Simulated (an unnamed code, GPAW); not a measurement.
# Te2Pt (model structure) sheet: optical absorption, part 2 of 2

A sheet has no bulk dielectric constant, so the results for Te2Pt (model structure) are given per area. The structure is a model built here, which may or may not match a known phase. The cell is first relaxed with the unnamed code.

GPAW 26.7.0; DFT, PBE, plane-wave PAW (GPAW data sets), scalar-relativistic, RPA, optical limit.

So far: Starting point; Relaxation.

## 3. Ground state

The self-consistent density comes first; it also tells whether there is a gap, which decides the occupations and the need for a Drude term.

This step: DFT, PBE, plane-wave PAW (GPAW data sets), scalar-relativistic, ground state (GPAW 26.7.0).

The cell differs from the one that the last finished run ended in (c 28.893 → 18.563 Å).

gs.py

```python
from ase import Atoms
from ase.dft.bandgap import bandgap
from gpaw import GPAW, PW, FermiDirac

atoms = Atoms(['Pt', 'Te', 'Te'],
              cell=[[4.025124031062, 0.000000002922, 0.000000000000],
                    [-2.012562018062, 3.485859662822, 0.000000000000],
                    [0.000000000000, 0.000000000000, 18.563100000000]],
              scaled_positions=[[0.333333333333, 0.666666666667, 0.500000000000],
                                [0.000000000000, 0.000000000000, 0.574781169400],
                                [0.666666666667, 0.333333333333, 0.425218830600]],
              pbc=[True, True, False])
atoms.calc = GPAW(mode=PW(500), xc='PBE', kpts={'size': (7, 7, 1), 'gamma': True},
                  occupations=FermiDirac(0.05), maxiter=150, txt='gs.txt')
print('energy (eV)', atoms.get_potential_energy())
print('Fermi level (eV)', atoms.calc.get_fermi_level())
print('valence electrons', atoms.calc.get_number_of_electrons())
print('gap (eV)', bandgap(atoms.calc, output=None)[0])
print('direct gap (eV)', bandgap(atoms.calc, direct=True, output=None)[0])
atoms.calc.write('gs.gpw')
```

Launch:

```
$ OMP_NUM_THREADS=1 python gs.py
```

Numbers of over 12 decimals in the logs are rounded to 6 here.

Log:

```text
__  _  _
 | _ |_)|_||  |
 |__||  | ||/\| - 26.7.0

Versions:
  Python: 3.12.14
  ASE:    3.29.0
  Numpy:  2.5.5
  Scipy:  1.18.1
  Libxc:  7.0.0

Input parameters:
  mode=PW(ecut=500.0),
  kpts=MonkhorstPack(size=(7, 7, 1), gamma=True),
  maxiter=150,
  occupations=Occupations(name='fermi-dirac', width=0.05, fixmagmom=False),
  xc=XC(name='PBE')

Diagonalizing LCAO Hamiltonian
Converting LCAO to pw mode

       TePt

             Te

Atoms  # Å, Bohr magnetons
|   | symbol |         x |        y |         z |    initial magnetic moments |
| 0 |     Pt | -0.000000 | 2.323906 |  9.281550 | ( 0.0000,  0.0000,  0.0000) |
| 1 |     Te |  0.000000 | 0.000000 | 10.669720 | ( 0.0000,  0.0000,  0.0000) |
| 2 |     Te |  2.012562 | 1.161953 |  7.893380 | ( 0.0000,  0.0000,  0.0000) |

Unit cell  # Å
| periodic |         x |        y |         z |   lengths |     angles |
|      yes |  4.025124 | 0.000000 |  0.000000 |  4.025124 |  90.000000 |
|      yes | -2.012562 | 3.485860 |  0.000000 |  4.025124 |  90.000000 |
|       no |  0.000000 | 0.000000 | 18.563100 | 18.563100 | 120.000000 |

Number of symmetries: 6
Symmetry operations  # r_c * U_cc + t_c -> r_c
|   | kind |            matrix            |
| 0 |  σ   |  1, 1, 0,  0,-1, 0,  0, 0, 1 |
| 1 |  E   |  1, 0, 0,  0, 1, 0,  0, 0, 1 |
| 2 |  C3  |  0, 1, 0, -1,-1, 0,  0, 0, 1 |
| 3 |  σ   |  0,-1, 0, -1, 0, 0,  0, 0, 1 |
| 4 |  σ   | -1, 0, 0,  1, 1, 0,  0, 0, 1 |
| 5 |  C3  | -1,-1, 0,  1, 0, 0,  0, 0, 1 |

BZ-sampling:
  Number of BZ points: 49
  Number of IBZ points: 8

  Monkhorst-Pack size: [7, 7, 1]
  Monkhorst-Pack shift: [0, 0, 0]

K-points  # in reciprocal-cell coordinates
|   |                                coordinates |     weight |
| 0 | (  0.00000000,   0.00000000,   0.00000000) | 0.02040816 |
| 1 | (  0.14285714,   0.00000000,   0.00000000) | 0.12244898 |
| 2 | (  0.28571429,  -0.14285714,   0.00000000) | 0.12244898 |
| 3 | (  0.28571429,   0.00000000,   0.00000000) | 0.12244898 |
| 4 | (  0.42857143,  -0.14285714,   0.00000000) | 0.24489796 |
| 5 | (  0.42857143,   0.00000000,   0.00000000) | 0.12244898 |
| 6 | (  0.42857143,   0.28571429,   0.00000000) | 0.12244898 |
| 7 | (  0.42857143,   0.42857143,   0.00000000) | 0.12244898 |

Plane wave coefficients: 6649
Cutoff: 500.0 eV

Spin-components: 1 (collinear spins)
Bands:           20
Projectors:      16
Spin-degeneracy: 2
Datatype:        complex128

Parallelization:
  kpt:    1
  domain: 1
  band:   1

Density:
  Valence electrons: 28.0
  Components: 1
  Grid points: [21 21 96]
  Charge: 0.0  # |e|

Potential:
  Grid points: [21 21 96]

species:
  Pt:
    name:    Platinum
    id:
    Z:       78.0
    valence: 16
    core:    62
    charge:  0.0  # [|e|]
    compensation charges:
      type: gauss
      rc: 0.41  # [Å]
      lmax: 2
    cutoffs:
      filter: 2.26  # [Å]
      core: 2.26  # [Å]
    projectors
    | kind |    occ | energy [eV] | rcut [Å] |
    |   6s |  1.000 |      -5.628 |    1.307 |
    |   5p |  6.000 |     -56.051 |    1.371 |
    |   6p |  0.000 |      -0.845 |    1.371 |
    |   5d |  9.000 |      -6.153 |    1.307 |
    |    s |        |      21.583 |    1.307 |
    |    d |        |      21.058 |    1.307 |

    Using partial waves for Pt as LCAO basis

  Te:
    name:    Tellurium
    id:
    Z:       52.0
    valence: 6
    core:    46
    charge:  0.0  # [|e|]
    compensation charges:
      type: gauss
      rc: 0.36  # [Å]
      lmax: 2
    cutoffs:
      filter: 2.09  # [Å]
      core: 3.17  # [Å]
    projectors
    | kind |    occ | energy [eV] | rcut [Å] |
    |   5s |  2.000 |     -15.089 |    1.180 |
    |   5p |  4.000 |      -5.955 |    1.196 |
    |    s |        |      12.123 |    1.180 |
    |    p |        |      21.256 |    1.196 |
    |    d |        |       0.000 |    1.238 |

    Using partial waves for Te as LCAO basis

Reference energy: -869956.729635  # eV

eigensolver:
  PPCG
  Converge bands: occupied
  niter=2

density mixing:
  MSR1-Mixer
  Pratt-step length: 0.05
  Maximum mixing coefficient: 0.75
  Old densities: 10
  SVD Regularization: 0.005
  Good broyden scale: 1.0
  Trust region scale: 1.0
  Backstep threshold: 4.0
  History deletion threshold: 6.0
  Fourier metric: weight=20.0, sigma=0.015

occupation numbers:
  Fermi-Dirac:
    width: 0.0500  # eV

poisson solver:
  ecut: 4000.0  # eV

xc functional:
  name: PBE with 2 nearest neighbor stencil

convergence criteria:
- Maximum [total energy] change in last 3 cyles: 0.0005 eV / valence electron
- Maximum integral of absolute [dens]ity change: 0.0001 electrons / valence electron
- Maximum integral of absolute [eigenst]ate change: 4e-08 eV^2 / valence electron
maximum number of iterations: 150

SCF iterations
|iter     |      energy | eigst |  dens |
|iter:   1||  -14.522839 | +0.25 |       |
|iter:   2||  -14.351470 | -1.35 | -1.12 |
|iter:   3||  -13.994048 | -1.59 | -1.17 |
|iter:   4||  -13.956790 | -2.37 | -1.51 |
|iter:   5||  -13.952420 | -2.79 | -1.96 |
|iter:   6||  -13.952205c| -3.35 | -2.54 |
|iter:   7||  -13.952339c| -3.87 | -2.99 |
|iter:   8||  -13.952353c| -4.39 | -3.67 |
|iter:   9||  -13.952356c| -4.83 | -4.33c|
|iter:  10||  -13.952356c| -5.28 | -4.73c|
|iter:  11||  -13.952357c| -5.70 | -5.16c|
|iter:  12||  -13.952357c| -6.17 | -5.78c|
|iter:  13||  -13.952357c| -6.60 | -6.08c|
|iter:  14||  -13.952357c| -7.03 | -6.34c|
|iter:  15||  -13.952357c| -7.41c| -6.42c|

Converged in 15 steps
Energy contributions relative to reference atoms: (reference = -869956.729635)

Energy contributions:
  Kinetic:          -1.597361
  Coulomb:          -1.488475
  Zero:             -0.244662
  External:          0.000000
  Xc:              -10.621842
  Entropy:          -0.000032
  Spinorbit:         0.000000
  ----------------------------
  Free energy:     -13.952373
  Extrapolated:    -13.952357

dipole moment: (-7.682730, -15.375734, -0.000523)  # |e|*Ang

Fermi level: -0.751
Eigenvalues  # (at kpt = [0.000, 0.000, 0.000])
| band index |      eig [eV] | occ [0-2] |
|          0 |       -54.224 |     2.000 |
|        ... |               |           |
|          6 |        -6.146 |     2.000 |
|          7 |        -6.138 |     2.000 |
|          8 |        -4.423 |     2.000 |
|          9 |        -4.423 |     2.000 |
|         10 |        -3.008 |     2.000 |
|         11 |        -1.781 |     2.000 |
|         12 |        -1.148 |     1.999 |
|         13 |        -1.148 |     1.999 |
|         14 |         1.164 |     0.000 |
|         15 |         1.164 |     0.000 |
|         16 |         2.670 |     0.000 |
|         17 |         2.958 |     0.000 |
|         18 |         3.571 |     0.000 |
|         19 |         3.767 |     0.000 |

Gap: 0.856 eV
Transition (v -> c):
  (s=0, k=0, n=13, [0.00, 0.00, 0.00]) -> (s=0, k=6, n=14, [0.43, 0.29, 0.00])
Direct/indirect transitions are different
Direct gap: 1.370 eV
Transition at: (s=0, k=2, n=13, [0.29, -0.14, 0.00])
vacuum-level: 3.649  # V

--- standard output ---
energy (eV) -13.952357
Fermi level (eV) -0.750798
valence electrons 28.0
gap (eV) 0.855640
direct gap (eV) 1.369620
```

This step gave:

- energy: -13.95 eV
- Fermi energy: -0.7508 eV
- gap on the k-mesh: 0.8556 eV
- direct gap on the mesh: 1.370 eV
- electrons: 28

There is a gap, 0.86 eV on this mesh (points off the mesh can give less), so no carriers' term is needed.

## 4. Bands for the response

The response needs many more empty bands than the density does.

This step: DFT, PBE, plane-wave PAW (GPAW data sets), scalar-relativistic, bands at fixed density (GPAW 26.7.0).

nscf.py

```python
from ase.dft.bandgap import bandgap
from gpaw import GPAW, FermiDirac

calc = GPAW('gs.gpw').fixed_density(kpts={'size': (18, 18, 1), 'gamma': True}, nbands=61, convergence={'bands': 55},
                                    occupations=FermiDirac(0.001), txt='nscf.txt')
print('gap (eV)', bandgap(calc, output=None)[0])
print('direct gap (eV)', bandgap(calc, direct=True, output=None)[0])
print('top band over the Fermi level (eV)', min(calc.get_eigenvalues(kpt=k)[54] for k in range(len(calc.get_ibz_k_points()))) - calc.get_fermi_level())
calc.write('full.gpw', mode='all')
```

Launch:

```
$ OMP_NUM_THREADS=1 python nscf.py
```

Log:

```text
Diagonalizing LCAO Hamiltonian
Converting LCAO to pw mode
convergence criteria:
- Maximum integral of absolute [eigenst]ate change: 4e-08 eV^2 / valence electron
maximum number of iterations: 150

SCF iterations
|iter     |      energy | eigst |  dens |
|iter:   1||             | +3.58 |       |
|iter:   2||             | +2.13 |       |
|iter:   3||             | +1.17 |       |
|iter:   4||             | +0.02 |       |
|iter:   5||             | -0.98 |       |
|iter:   6||             | -1.82 |       |
|iter:   7||             | -2.57 |       |
|iter:   8||             | -3.30 |       |
|iter:   9||             | -3.96 |       |
|iter:  10||             | -4.58 |       |
|iter:  11||             | -5.18 |       |
|iter:  12||             | -5.81 |       |
|iter:  13||             | -6.37 |       |
|iter:  14||             | -6.93 |       |
|iter:  15||             | -7.37 |       |
|iter:  16||             | -7.71c|       |
SCF steps: 16
  __  _  _
 | _ |_)|_||  |
 |__||  | ||/\| - 26.7.0

Versions:
  Python: 3.12.14
  ASE:    3.29.0
  Numpy:  2.5.5
  Scipy:  1.18.1
  Libxc:  7.0.0

Input parameters:
  mode=PW(ecut=500.0),
  convergence={'bands': 55},
  gpts=array([21, 21, 96]),
  kpts=MonkhorstPack(size=(18, 18, 1), gamma=True),
  maxiter=150,
  nbands=61,
  occupations=Occupations(name='fermi-dirac', width=0.001, fixmagmom=False),
  parallel={},
  xc=XC(name='PBE')

--- standard output ---
gap (eV) 0.736463
direct gap (eV) 1.022294
top band over the Fermi level (eV) 16.866177
```

This step gave:

```
gap on the k-mesh      : 0.7365 eV
direct gap on the mesh : 1.022 eV
```

## 5. Dielectric function, RPA

Transitions between filled and empty bands, summed over the zone, give the optical response, so mesh, band count and broadening shape it.

The induced potential is part of this response.

This step: DFT, PBE, plane-wave PAW (GPAW data sets), scalar-relativistic, RPA, optical limit (GPAW 26.7.0).

df.py

```python
from gpaw.response.df import DielectricFunction

df = DielectricFunction('full.gpw', frequencies={'type': 'nonlinear', 'domega0': 0.03, 'omega2': 8},
                        ecut=30,
                        eta=0.1,
                        nbands=55,
                        truncation='2D',
                        txt='df.txt')
for direction in ['x', 'z']:
    df.get_polarizability(xc='RPA', direction=direction, filename=f'df_{direction}.csv')
```

Launch:

```
$ OMP_NUM_THREADS=1 python df.py
```

Log:

```text
Using integrator: PointIntegrator
NonLinearFrequencyDescriptor(from 0.000 to 72.254 eV, 509 points)
Nonperiodic BCs:  [False False  True]
Using integrator: PointIntegrator
NonLinearFrequencyDescriptor(from 0.000 to 72.254 eV, 509 points)
Nonperiodic BCs:  [False False  True]

Calculating chi0 body with:
    Ground state adapter containing:
    Number of spins: 1
    Number of kpoints: 324
    Number of irreducible kpoints: 37
    Number of completely occupied states: 14
    Number of partially occupied states: 14

    Linear response parametrization:
    q_c: [0.0, 0.0, 0.0]
    Number of frequency points: 509
    Planewave cutoff: 30.0
    Number of bands: 55
    Number of planewaves: 95
    Broadening (eta): 0.1

Integrating chi0 body.

Symmetries of q_c:
    Direct symmetries (Uq -> q): 6
    Indirect symmetries (TUq -> q): 6
In total 12 allowed symmetries.

37 groups of equivalent kpoints. 88.580247% reduction.

Integral kind: spectral function

Calculating chi0 optical extensions with:
    Ground state adapter containing:
    Number of spins: 1
    Number of kpoints: 324
    Number of irreducible kpoints: 37
    Number of completely occupied states: 14
    Number of partially occupied states: 14

    Linear response parametrization:
    Number of frequency points: 509
    Planewave cutoff: 30.0
    Number of bands: 55
    Number of planewaves: 95
    Broadening (eta): 0.1
Integrating chi0 head and wings.

Symmetries of q_c:
    Direct symmetries (Uq -> q): 6
    Indirect symmetries (TUq -> q): 6
In total 12 allowed symmetries.

37 groups of equivalent kpoints. 88.580247% reduction.

Integral kind: spectral function wings
```

Read-outs, printed or worked out from the files:

| Property | Result |
| --- | --- |
| static polarisability along x | 10.87 Å |

Some rows of df_x.csv (energy; Re and Im without local fields; Re and Im with them):

```text
0.000000, 12.009030, 0.000000, 10.867080, 0.000000
0.460735, 13.102805, 0.561137, 11.838404, 0.498095
0.943989, 19.613469, 5.493262, 17.612260, 4.861034
1.451455, 4.365484, 17.753163, 4.226412, 15.894655
1.984998, 0.457660, 7.749237, 0.361853, 6.799927
2.546682, -0.086016, 7.459429, 0.463176, 6.456283
3.138794, -0.649173, 4.949207, -0.090611, 4.665633
3.763875, -0.784547, 2.616212, -0.686168, 2.770515
4.424758, 2.178576, 3.027557, 2.032077, 2.895772
5.124608, 0.118200, 6.406040, 0.480894, 5.993470
5.866977, -2.239457, 4.038170, -2.041642, 4.237290
6.655862, -1.909325, 1.533284, -2.114176, 1.514575
7.495775, -1.036707, 1.099455, -1.222370, 0.975947
8.391833, -0.424027, 1.553581, -0.519954, 1.179187
9.349861, -0.522660, 1.485781, -0.474325, 1.171143
10.376517, -1.193000, 1.376796, -0.964251, 1.278282
11.479449, -1.028298, 0.993653, -0.891477, 0.846846
12.667487, -0.958638, 0.760398, -0.695436, 0.603961
13.950874, -0.934630, 0.455956, -0.735583, 0.596253
```

The absorbance of the free sheet, E ∥ x has structure finer than the step of the table below, so its rows give means over 0.5 eV, whole bins alone (the curve runs from 0 to 15.0 eV). Peaks (eV: height): 1.45: 12.7, 2.28: 10.5, 3.47: 10.5, 5.17: 16.6, 9.96: 8.59.

Sum at mesh points, not converged in k; values under the direct gap are tails of Lorentzian lines. Table of absorbance of the free sheet, E ∥ x by photon energy; means over each step:

photon energy (eV), absorbance of the free sheet, E ∥ x (%) and a bar:
```
      0.5        0.2 
      1.0        4.9 ##########
      1.5       11.4 #######################
      2.0        9.5 ###################
      2.5       10.0 ####################
      3.0        8.4 #################
      3.5        8.5 #################
      4.0        5.7 ###########
      4.5        9.1 ###################
      5.0       14.2 #############################
      5.5       14.5 ##############################
      6.0       12.0 #########################
      6.5        7.6 ###############
      7.0        6.0 ############
      7.5        4.6 #########
      8.0        4.6 #########
      8.5        6.0 ############
      9.0        6.5 #############
      9.5        6.9 ##############
     10.0        8.2 #################
     10.5        7.2 ###############
     11.0        7.0 ##############
     11.5        5.8 ############
     12.0        5.3 ###########
     12.5        4.8 #########
     13.0        5.0 ##########
     13.5        5.5 ###########
     14.0        4.9 ##########
     14.5        4.5 #########
```

The Im polarisability per area has structure finer than the step of the table below, so its rows give means over 0.5 eV, whole bins alone (the curve runs from 0 to 15.0 eV). Peaks (eV: height): E ∥ x 1.28: 16.4, 5.17: 6.10; E ∥ z 4.84: 0.153, 11.48: 0.341, 12.75: 0.327.

Sum at mesh points, not converged in k; values under the direct gap are tails of Lorentzian lines. Table of Im polarisability per area by photon energy; means over each step:

```csv
photon energy (eV),E ∥ x (Å),E ∥ z (Å)
0.5,0.658,6.5e-4
1.0,7.67,0.00190
1.5,13.8,0.00845
2.0,8.34,0.0286
2.5,6.99,0.0295
3.0,4.82,0.0314
3.5,4.22,0.0501
4.0,2.37,0.0428
4.5,3.51,0.0796
5.0,5.23,0.121
5.5,4.91,0.0880
6.0,3.62,0.110
6.5,2.01,0.122
7.0,1.43,0.121
7.5,1.01,0.136
8.0,0.949,0.125
8.5,1.18,0.145
9.0,1.21,0.168
9.5,1.23,0.186
10.0,1.40,0.191
10.5,1.17,0.209
11.0,1.08,0.266
11.5,0.837,0.319
12.0,0.736,0.285
12.5,0.630,0.287
13.0,0.637,0.293
13.5,0.678,0.236
14.0,0.576,0.261
14.5,0.511,0.322
```

## 6. Outcome

| Item | Value |
| --- | --- |
| static polarisability along x | 10.9 Å |

In words: At this level (PBE, RPA) the Te2Pt sheet has a static in-plane polarisability of 10.87 Å and absorbs 10.5 % of green light at normal incidence. On the mesh the gap is 0.74 eV and the least direct gap 1.02 eV, so on this mesh the band edges lie at different points. Excitons and phonon-assisted transitions are missing; PBE gaps are as a rule too small, which pulls the onset down and the polarisability up. Spin-orbit coupling is left out although heavy atoms are present. GPAW gives the polarisability directly, with the Coulomb interaction cut off across the sheet. In this version of GPAW the matrix elements of the optical limit are incomplete, which can lower ε − 1 by up to a tenth where first-row anions or d states rule, and shift it by more in d metals. The sum runs over mesh points 0.10 Å⁻¹ apart with no interpolation, so peaks are partly noise of the mesh; over so small a direct gap single mesh points weigh heavily, so ε∞, n and their changes from run to run can be far off.

[Machine, clock and banner lines and Python warnings are left out of the logs.]

[Logs are printed without paths, hosts, clocks, repeated set-up lines and the standing remarks that a program may print on its own settings, such as how far it seeks lower states.]

[Hosts, paths, dates, database ids (printed as entryN), source tags and the programs' standing remarks are cut or masked in the printed files.]
